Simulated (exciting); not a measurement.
## Electron–core-hole interaction in the Cl L₂,₃ spectrum of CaCl2 (Hydrophilite)

Aim: the Cl L₂,₃ absorption edge of CaCl2 (Hydrophilite) with the electron–hole interaction treated explicitly, and what each term of the kernel does.

Program: exciting sodium. Level of theory: X-ray absorption, core-level Bethe-Salpeter equation, exchange and statically screened direct term, Tamm-Dancoff, all-electron LAPW+lo LDA. Results are calculated unless marked as measured.

Most raw output is cut from this account.

The database entry behind the starting cell differs from later determinations by our own check (axes up to 0.7 % off later determinations), so it need not match the best structure at ambient conditions.

## (1) Starting point

The structure is orthorhombic, space group Pnnm (No. 58). The conventional cell has a = 6.240 Å, b = 6.430 Å, c = 4.200 Å, α = 90.00°, β = 90.00°, γ = 90.00°. Nearest to Ca lie 6 Cl at 2.70 to 2.77 Å. Cl has 3 Ca at 2.70 to 2.77 Å nearest. Farther neighbours and most contacts between anions are not listed.

Structure file:

```cif
data_structure
_symmetry_space_group_name_H-M 'P 1'
_symmetry_Int_Tables_number 1
_cell_length_a 6.2400
_cell_length_b 6.4300
_cell_length_c 4.2000
_cell_angle_alpha 90.000
_cell_angle_beta 90.000
_cell_angle_gamma 90.000
_cell_volume 168.52
loop_
_atom_site_label
_atom_site_type_symbol
_atom_site_fract_x
_atom_site_fract_y
_atom_site_fract_z
_atom_site_occupancy
Ca1 Ca 0.50000 0.50000 0.50000 1
Ca2 Ca 0.00000 0.00000 0.00000 1
Cl3 Cl 0.22500 0.82500 0.50000 1
Cl4 Cl 0.77500 0.17500 0.50000 1
Cl5 Cl 0.72500 0.67500 0.00000 1
Cl6 Cl 0.27500 0.32500 0.00000 1
```

Differences between curves are given as r.m.s. difference over r.m.s. height.

## (2) Ground state

The species files are the program's own, with muffin-tin radii set in the input.

input.xml reads:

```
<input>
  <title>CaCl2</title>
  <structure speciespath="." autormt="false" epslat="1.0e-5">
    <crystal>
      <basevect>11.7918910155 0.0000000000 0.0000000000</basevect>
      <basevect>0.0000000000 12.1509389791 0.0000000000</basevect>
      <basevect>0.0000000000 0.0000000000 7.9368497220</basevect>
    </crystal>
    <species speciesfile="Ca.xml" rmt="2.464">
      <atom coord="0.5000000000 0.5000000000 0.5000000000"/>
      <atom coord="0.0000000000 0.0000000000 0.0000000000"/>
    </species>
    <species speciesfile="Cl.xml" rmt="2.300">
      <atom coord="0.2250000000 0.8250000000 0.5000000000"/>
      <atom coord="0.7750000000 0.1750000000 0.5000000000"/>
      <atom coord="0.7250000000 0.6750000000 0.0000000000"/>
      <atom coord="0.2750000000 0.3250000000 0.0000000000"/>
    </species>
  </structure>
  <groundstate do="fromscratch" xctype="LDA_PW" ngridk="3 2 4" rgkmax="7" gmaxvr="14" nempty="8" swidth="0.001" maxscl="100" epsengy="1e-5"/>
</input>
```

Started as:

```console
$ OMP_NUM_THREADS=1 mpirun -n 2 exciting
```

Elapsed: 57 s, on 2 MPI ranks of Arm Neoverse V2, shared host.

The warnings file holds hints only, no warning.

The mesh shows a gap of 5.13 eV. Core levels (Dirac, from the valence top):

```csv
atom,level,energy (eV)
Ca,1s1/2,-3928.7
Ca,2s1/2,-404.1
Ca,2p1/2,-328.0
Ca,2p3/2,-324.4
Cl,1s1/2,-2732.7
Cl,2s1/2,-242.8
Cl,2p1/2,-183.9
Cl,2p3/2,-182.2
```

## (3) A richer basis for the empty states

Each species file gets more local orbitals, built from u and its energy derivative at 0.15 Ha and u at 0.9 Ha.

input.xml is that of step 2.

SPECIES.xml, added lines reads:

```
<lo l="L">  <!-- L = 0, 1, 2 -->
  <wf matchingOrder="0" trialEnergy="0.1500" searchE="false"/>
  <wf matchingOrder="1" trialEnergy="0.1500" searchE="false"/>
  <wf matchingOrder="0" trialEnergy="0.9000" searchE="false"/>
</lo>
```

Started as:

```console
$ OMP_NUM_THREADS=1 mpirun -n 2 exciting
```

The job ended after 58 s (2 MPI ranks).

Against the first ground state the total energy moves by -19 meV an atom and the gap by -0.01 eV.

## (4) Screening, kernels and BSE for Cl atom 3

The absorber has nearest neighbours 1 Ca at 2.70 Å and 2 Ca at 2.77 Å (site symmetry m).

input.xml: that of step 3 with these lines changed.

```diff
@@ -19,3 +19,19 @@
   </structure>
-  <groundstate do="fromscratch" xctype="LDA_PW" ngridk="3 2 4" rgkmax="7" gmaxvr="14" nempty="8" swidth="0.001" maxscl="100" epsengy="1e-5"/>
+  <groundstate do="skip" xctype="LDA_PW" ngridk="3 2 4" rgkmax="7" gmaxvr="14" nempty="8" swidth="0.001" maxscl="100" epsengy="1e-5"/>
+  <xs xstype="BSE" ngridk="2 2 3" ngridq="2 2 3" vkloff="0.097 0.273 0.493" rgkmax="7" nempty="69" gqmax="3" lmaxapwwf="5" lmaxemat="3" broad="0.01654" tevout="true">
+    <energywindow intv="6.438 8.117" points="456"/>
+    <screening screentype="full" nempty="105"/>
+    <BSE xas="true" xasspecies="2" xasatom="1" xasedge="L23" bsetype="singlet" nstlxas="1 65"/>
+    <qpointset>
+      <qpoint>0 0 0</qpoint>
+    </qpointset>
+    <plan>
+      <doonly task="xsgeneigvec"/>
+      <doonly task="writepmatxs"/>
+      <doonly task="scrgeneigvec"/>
+      <doonly task="scrwritepmat"/>
+      <doonly task="screen"/>
+      <doonly task="scrcoulint"/>
+    </plan>
+  </xs>
 </input>
```

input.xml for the exchange start (cutoff and plan only) reads:

```
  gqmax="2.5"
  <plan>
    <doonly task="exccoulint"/>
  </plan>
```

input.xml for the last start (plan only) reads:

```
  <plan>
    <doonly task="bse"/>
  </plan>
```

Started as:

```console
$ OMP_NUM_THREADS=1 mpirun -n 2 exciting
$ OMP_NUM_THREADS=1 mpirun -n 2 exciting
$ OMP_NUM_THREADS=2 exciting
```

It took 40 min on 2 MPI ranks.

Wall time by task: xsgeneigvec 6 s, writepmatxs 5.8 s, scrgeneigvec 5.8 s, scrwritepmat 4.1 s, screen 2.8 min, scrcoulint 3.2 min, exccoulint 32 min, bse 70 s.

The Cl L₂,₃ spectrum of Cl atom 3 (energy from the Kohn–Sham onset, core level to the lowest empty state found on the meshes used, 187.18 eV; the ground-state mesh sets it, and the shifted mesh has its lowest transition 0.34 eV above it; Im ε scaled to the maximum of the singlet run; cut below the end of the band set):

```csv
E (eV),isotropic,ε ∥ a,ε ∥ b,ε ∥ c
-4.5,0.02,0.02,0.02,0.02
-4.0,0.03,0.03,0.03,0.03
-3.5,0.04,0.04,0.04,0.04
-3.0,0.05,0.05,0.05,0.05
-2.5,0.08,0.08,0.08,0.08
-2.0,0.16,0.16,0.16,0.16
-1.5,0.38,0.38,0.39,0.36
-1.0,0.38,0.39,0.39,0.35
-0.5,0.28,0.29,0.28,0.28
0.0,0.35,0.36,0.35,0.36
0.5,0.42,0.41,0.43,0.42
1.0,0.35,0.33,0.34,0.37
1.5,0.39,0.39,0.38,0.40
2.0,0.48,0.48,0.48,0.46
2.5,0.47,0.46,0.46,0.49
3.0,0.57,0.56,0.54,0.62
3.5,0.76,0.74,0.75,0.78
4.0,0.76,0.77,0.78,0.73
4.5,0.69,0.70,0.69,0.69
5.0,0.73,0.73,0.75,0.71
5.5,0.78,0.77,0.82,0.75
6.0,0.82,0.79,0.81,0.86
6.5,0.83,0.85,0.79,0.83
7.0,0.88,0.96,0.85,0.82
7.5,0.92,0.89,0.96,0.89
8.0,1.00,0.94,1.04,1.01
8.5,0.91,0.95,0.89,0.89
9.0,0.83,0.86,0.82,0.80
9.5,0.82,0.78,0.85,0.83
10.0,0.74,0.71,0.75,0.75
10.5,0.64,0.66,0.63,0.63
11.0,0.57,0.59,0.56,0.58
11.5,0.60,0.61,0.59,0.59
12.0,0.61,0.62,0.61,0.60
12.5,0.58,0.59,0.58,0.57
13.0,0.58,0.57,0.58,0.61
13.5,0.59,0.56,0.57,0.63
14.0,0.56,0.53,0.57,0.59
14.5,0.53,0.53,0.53,0.53
15.0,0.49,0.50,0.48,0.48
15.5,0.44,0.44,0.45,0.43
16.0,0.44,0.46,0.45,0.41
16.5,0.44,0.47,0.44,0.41
17.0,0.44,0.46,0.45,0.42
17.5,0.43,0.44,0.45,0.40
18.0,0.42,0.43,0.44,0.40
```

Maxima (height): -1.3 eV (0.44), 0.4 eV (0.43), 2.1 eV (0.48), 3.7 eV (0.79), 8.0 eV (1.00), 11.8 eV (0.62) and 13.3 eV (0.60).

The Hamiltonian has 4680 rows. The lowest groups of eigenvalues and the brightest ones, on the scale above (the program counts from the shifted mesh's onset, 0.34 eV higher). Core spinors bring spin-forbidden partners, so dark means forbidden by spin or by symmetry, and the shifted mesh splits states that symmetry would keep together:

```csv
energy (eV),states within 10 meV,relative strength
-1.531,2,0.25
-1.517,2,0.13
-1.316,4,0.35
-1.280,3,0.28
-1.269,5,1.00
-1.030,4,0.20
0.420,4,0.62
3.106,6,0.35
3.462,3,0.51
3.672,6,0.40
8.170,8,0.51
```

## (5) Independent particles

input.xml: that of step 4 with these lines changed.

```diff
@@ -23,3 +23,3 @@
     <screening screentype="full" nempty="105"/>
-    <BSE xas="true" xasspecies="2" xasatom="1" xasedge="L23" bsetype="singlet" nstlxas="1 65"/>
+    <BSE xas="true" xasspecies="2" xasatom="1" xasedge="L23" bsetype="IP" nstlxas="1 65"/>
     <qpointset>
@@ -28,8 +28,3 @@
     <plan>
-      <doonly task="xsgeneigvec"/>
-      <doonly task="writepmatxs"/>
-      <doonly task="scrgeneigvec"/>
-      <doonly task="scrwritepmat"/>
-      <doonly task="screen"/>
-      <doonly task="scrcoulint"/>
+      <doonly task="bse"/>
     </plan>
```

Started as:

```console
$ OMP_NUM_THREADS=2 exciting
```

Run time: 1.5 s. Hardware: 2 threads.

Maxima (height): 9.9 eV (0.77), 11.6 eV (0.93), 13.3 eV (0.83), 15.7 eV (0.89) and 18.0 eV (0.78); 1 lower ones aren't listed. Against the singlet run the r.m.s. difference is 59 %. Moving the earlier curve by +6.2 eV leaves 18 %. The highest maximum lies at 11.6 eV (0.93), against 8.0 eV (1.00).

## (6) Exchange alone

input.xml: that of step 5 with these lines changed.

```diff
@@ -23,3 +23,3 @@
     <screening screentype="full" nempty="105"/>
-    <BSE xas="true" xasspecies="2" xasatom="1" xasedge="L23" bsetype="IP" nstlxas="1 65"/>
+    <BSE xas="true" xasspecies="2" xasatom="1" xasedge="L23" bsetype="RPA" nstlxas="1 65"/>
     <qpointset>
```

Started as:

```console
$ OMP_NUM_THREADS=2 exciting
```

Wall time 70 s (2 threads).

Maxima (height): 9.9 eV (0.72), 11.7 eV (0.90), 13.4 eV (0.81), 15.7 eV (0.89) and 18.0 eV (0.80); 1 lower ones aren't listed. The spectrum differs from the independent-particle run by 4 % r.m.s.

## (7) Direct term alone

input.xml: that of step 6 with these lines changed.

```diff
@@ -23,3 +23,3 @@
     <screening screentype="full" nempty="105"/>
-    <BSE xas="true" xasspecies="2" xasatom="1" xasedge="L23" bsetype="RPA" nstlxas="1 65"/>
+    <BSE xas="true" xasspecies="2" xasatom="1" xasedge="L23" bsetype="triplet" nstlxas="1 65"/>
     <qpointset>
```

Started as:

```console
$ OMP_NUM_THREADS=2 exciting
```

The job ended after 72 s (2 threads).

Maxima (height): 2.1 eV (0.52), 3.7 eV (0.84), 7.9 eV (1.00), 11.8 eV (0.60) and 13.3 eV (0.57); 2 lower ones aren't listed. The spectrum differs from the singlet run by 5 % r.m.s.

## (8) Broadening

Changed against the first singlet run: half width (eV) from 0.45 to 1.35.

input.xml: that of step 7 with these lines changed.

```diff
@@ -20,6 +20,6 @@
   <groundstate do="skip" xctype="LDA_PW" ngridk="3 2 4" rgkmax="7" gmaxvr="14" nempty="8" swidth="0.001" maxscl="100" epsengy="1e-5"/>
-  <xs xstype="BSE" ngridk="2 2 3" ngridq="2 2 3" vkloff="0.097 0.273 0.493" rgkmax="7" nempty="69" gqmax="3" lmaxapwwf="5" lmaxemat="3" broad="0.01654" tevout="true">
+  <xs xstype="BSE" ngridk="2 2 3" ngridq="2 2 3" vkloff="0.097 0.273 0.493" rgkmax="7" nempty="69" gqmax="3" lmaxapwwf="5" lmaxemat="3" broad="0.04961" tevout="true">
     <energywindow intv="6.438 8.117" points="456"/>
     <screening screentype="full" nempty="105"/>
-    <BSE xas="true" xasspecies="2" xasatom="1" xasedge="L23" bsetype="triplet" nstlxas="1 65"/>
+    <BSE xas="true" xasspecies="2" xasatom="1" xasedge="L23" bsetype="singlet" nstlxas="1 65"/>
     <qpointset>
```

Started as:

```console
$ OMP_NUM_THREADS=2 exciting
```

Elapsed: 75 s, on 2 threads.

Against the singlet run the r.m.s. difference is 12 %. The highest maximum lies at 7.8 eV (0.80), against 8.0 eV (1.00). Only the width of each line changes; the area stays. A table step wider than the lines misses their tops.

```csv
E (eV),first run,this run
-10.0,0.01,0.02
-9.0,0.01,0.03
-8.0,0.01,0.03
-7.0,0.01,0.04
-6.0,0.02,0.04
-5.0,0.02,0.06
-4.0,0.03,0.08
-3.0,0.05,0.12
-2.0,0.16,0.21
-1.0,0.38,0.30
0.0,0.35,0.34
1.0,0.35,0.39
2.0,0.48,0.46
3.0,0.57,0.55
4.0,0.76,0.64
5.0,0.73,0.68
6.0,0.82,0.73
7.0,0.88,0.78
8.0,1.00,0.80
9.0,0.83,0.75
10.0,0.74,0.68
11.0,0.57,0.61
12.0,0.61,0.58
13.0,0.58,0.55
14.0,0.56,0.52
15.0,0.49,0.47
16.0,0.44,0.44
17.0,0.44,0.41
18.0,0.42,0.38
```

## (9) A changed run

In this try the input is made faulty on purpose, to show what that does.

input.xml: that of step 8 with these lines changed.

```diff
@@ -20,5 +20,5 @@
   <groundstate do="skip" xctype="LDA_PW" ngridk="3 2 4" rgkmax="7" gmaxvr="14" nempty="8" swidth="0.001" maxscl="100" epsengy="1e-5"/>
-  <xs xstype="BSE" ngridk="2 2 3" ngridq="2 2 3" vkloff="0.097 0.273 0.493" rgkmax="7" nempty="69" gqmax="3" lmaxapwwf="5" lmaxemat="3" broad="0.04961" tevout="true">
+  <xs xstype="BSE" ngridk="2 2 3" ngridq="2 2 3" vkloff="0.097 0.273 0.493" rgkmax="7" nempty="69" gqmax="3" lmaxapwwf="5" lmaxemat="3" broad="0.01654" tevout="true">
     <energywindow intv="6.438 8.117" points="456"/>
-    <screening screentype="full" nempty="105"/>
+    <screening screentype="full" nempty="8"/>
     <BSE xas="true" xasspecies="2" xasatom="1" xasedge="L23" bsetype="singlet" nstlxas="1 65"/>
@@ -28,3 +28,6 @@
     <plan>
-      <doonly task="bse"/>
+      <doonly task="scrgeneigvec"/>
+      <doonly task="scrwritepmat"/>
+      <doonly task="screen"/>
+      <doonly task="scrcoulint"/>
     </plan>
```

input.xml for the last start (plan only) reads:

```
  <plan>
    <doonly task="bse"/>
  </plan>
```

Started as:

```console
$ OMP_NUM_THREADS=1 mpirun -n 2 exciting
$ OMP_NUM_THREADS=2 exciting
```

Elapsed: 5.9 min, on 2 MPI ranks.

The input has a fault: far too few empty states in the screening. Against the singlet run the r.m.s. difference is 62 %. Moving the earlier curve by -5.7 eV leaves 28 %. The highest maximum lies at 2.6 eV (1.10), against 8.0 eV (1.00). The first bright state moves from -1.53 to -2.76 eV. Too few states underscreen, so the attraction is too strong.

```csv
E (eV),first run,this run
-7.0,0.01,0.03
-6.0,0.02,0.04
-5.0,0.02,0.06
-4.0,0.03,0.13
-3.0,0.05,0.56
-2.0,0.16,0.84
-1.0,0.38,0.87
0.0,0.35,0.77
1.0,0.35,1.00
2.0,0.48,0.93
3.0,0.57,0.98
4.0,0.76,0.75
5.0,0.73,0.71
6.0,0.82,0.66
7.0,0.88,0.65
8.0,1.00,0.52
9.0,0.83,0.45
10.0,0.74,0.36
11.0,0.57,0.36
12.0,0.61,0.36
13.0,0.58,0.35
14.0,0.56,0.31
15.0,0.49,0.26
16.0,0.44,0.27
17.0,0.44,0.25
18.0,0.42,0.23
```

## (10) Ground state with other settings

input.xml reads:

```
<input>
  <title>CaCl2</title>
  <structure speciespath="." autormt="false" epslat="1.0e-5">
    <crystal>
      <basevect>11.7918910155 0.0000000000 0.0000000000</basevect>
      <basevect>0.0000000000 12.1509389791 0.0000000000</basevect>
      <basevect>0.0000000000 0.0000000000 7.9368497220</basevect>
    </crystal>
    <species speciesfile="Ca.xml" rmt="2.464">
      <atom coord="0.5000000000 0.5000000000 0.5000000000"/>
      <atom coord="0.0000000000 0.0000000000 0.0000000000"/>
    </species>
    <species speciesfile="Cl.xml" rmt="2.300">
      <atom coord="0.2250000000 0.8250000000 0.5000000000"/>
      <atom coord="0.7750000000 0.1750000000 0.5000000000"/>
      <atom coord="0.7250000000 0.6750000000 0.0000000000"/>
      <atom coord="0.2750000000 0.3250000000 0.0000000000"/>
    </species>
  </structure>
  <groundstate do="fromscratch" xctype="LDA_PW" ngridk="3 2 4" rgkmax="3.5" gmaxvr="14" nempty="8" swidth="0.001" maxscl="100" epsengy="1e-5"/>
</input>
```

SPECIES.xml, added lines is that of step 3.

Started as:

```console
$ OMP_NUM_THREADS=1 mpirun -n 2 exciting
```

Run time: 24 s. Hardware: 2 MPI ranks.

Against the second ground state the total energy moves by 6433 meV an atom and the gap by -0.20 eV.

## (11) Another input

input.xml: that of step 10 with these lines changed.

```diff
@@ -19,3 +19,19 @@
   </structure>
-  <groundstate do="fromscratch" xctype="LDA_PW" ngridk="3 2 4" rgkmax="3.5" gmaxvr="14" nempty="8" swidth="0.001" maxscl="100" epsengy="1e-5"/>
+  <groundstate do="skip" xctype="LDA_PW" ngridk="3 2 4" rgkmax="3.5" gmaxvr="14" nempty="8" swidth="0.001" maxscl="100" epsengy="1e-5"/>
+  <xs xstype="BSE" ngridk="2 2 3" ngridq="2 2 3" vkloff="0.097 0.273 0.493" rgkmax="3.5" nempty="69" gqmax="3" lmaxapwwf="5" lmaxemat="3" broad="0.01654" tevout="true">
+    <energywindow intv="6.502 8.181" points="456"/>
+    <screening screentype="full" nempty="105"/>
+    <BSE xas="true" xasspecies="2" xasatom="1" xasedge="L23" bsetype="singlet" nstlxas="1 65"/>
+    <qpointset>
+      <qpoint>0 0 0</qpoint>
+    </qpointset>
+    <plan>
+      <doonly task="xsgeneigvec"/>
+      <doonly task="writepmatxs"/>
+      <doonly task="scrgeneigvec"/>
+      <doonly task="scrwritepmat"/>
+      <doonly task="screen"/>
+      <doonly task="scrcoulint"/>
+    </plan>
+  </xs>
 </input>
```

Started as:

```console
$ OMP_NUM_THREADS=1 mpirun -n 2 exciting
```

The job ended after 4.2 min (2 MPI ranks).

The run was cut off at its time limit.

What this input changed: basis cutoff rgkmax from 7 to 3.5.

## (12) The levels of theory side by side

```csv
level,curve passes 0.15 (eV),highest maximum (eV),its height
IP,1.8,11.6,0.93
RPA,1.9,11.7,0.90
direct only,-2.1,7.9,1.00
singlet,-2.0,8.0,1.00
```

```csv
E (eV),IP,RPA,direct only,singlet
-5.0,0.01,0.01,0.02,0.02
-4.0,0.01,0.01,0.03,0.03
-3.0,0.01,0.01,0.06,0.05
-2.0,0.01,0.01,0.18,0.16
-1.0,0.02,0.02,0.40,0.38
0.0,0.05,0.04,0.38,0.35
1.0,0.12,0.11,0.37,0.35
2.0,0.16,0.15,0.51,0.48
3.0,0.18,0.17,0.63,0.57
4.0,0.19,0.17,0.80,0.76
5.0,0.25,0.23,0.77,0.73
6.0,0.32,0.30,0.85,0.82
7.0,0.35,0.33,0.90,0.88
8.0,0.45,0.42,1.00,1.00
9.0,0.53,0.48,0.80,0.83
10.0,0.77,0.71,0.71,0.74
11.0,0.88,0.83,0.55,0.57
12.0,0.86,0.84,0.59,0.61
13.0,0.82,0.80,0.56,0.58
14.0,0.79,0.78,0.54,0.56
15.0,0.81,0.80,0.46,0.49
16.0,0.86,0.88,0.42,0.44
17.0,0.74,0.75,0.42,0.44
18.0,0.77,0.80,0.40,0.42
```

## (13) Summary of results

- absorber and edge: Cl L₂,₃, atom 3
- surroundings: nearest neighbours 1 Ca at 2.70 Å and 2 Ca at 2.77 Å (site symmetry m)
- first bright state: -1.53 eV from the Kohn–Sham onset, on this mesh
- highest maximum: 8.0 eV
- cost of the BSE run: 40 min on 2 MPI ranks of Arm Neoverse V2, shared host; the last task ran on as many threads

Is a core exciton bound? Yes on this mesh: the first bright state (over 5 % of the brightest) lies at -1.53 eV from the Kohn–Sham onset and at -1.87 eV from the lowest bare transition of its own mesh. Changing the half width (eV) from 0.45 to 1.35 alters the spectrum by 12 % r.m.s. Exchange alone changes the independent-particle spectrum by 4 % r.m.s. Leaving exchange out of the full kernel changes the spectrum by 5 % r.m.s. With 12 k points the binding energies are rough, and fine structure above the first lines is partly noise of the mesh. The kernel cutoff is low for a compact core orbital, so the effect of exchange is a lower bound. The zero comes from the unshifted 3×2×4 ground-state mesh; it is exact only where the band minimum lies on that mesh. The conduction states carry no spin here, so the exchange coupling to the spinor core hole is only partly held. The Kohn–Sham onset, 187 eV, is no photon energy: the scale needs a rigid shift. Bands and screening come from semilocal DFT, whose small gap overscreens. Vibrations and energy-dependent lifetimes are left out. The structure is a published determination, not relaxed.

[Logs are printed without paths, hosts, clocks, repeated set-up lines and the standing remarks that a program may print on its own settings, such as how far it seeks lower states.]

[Hosts, paths, dates, database ids (printed as entryN), source tags and the programs' standing remarks are cut or masked in the printed files.]
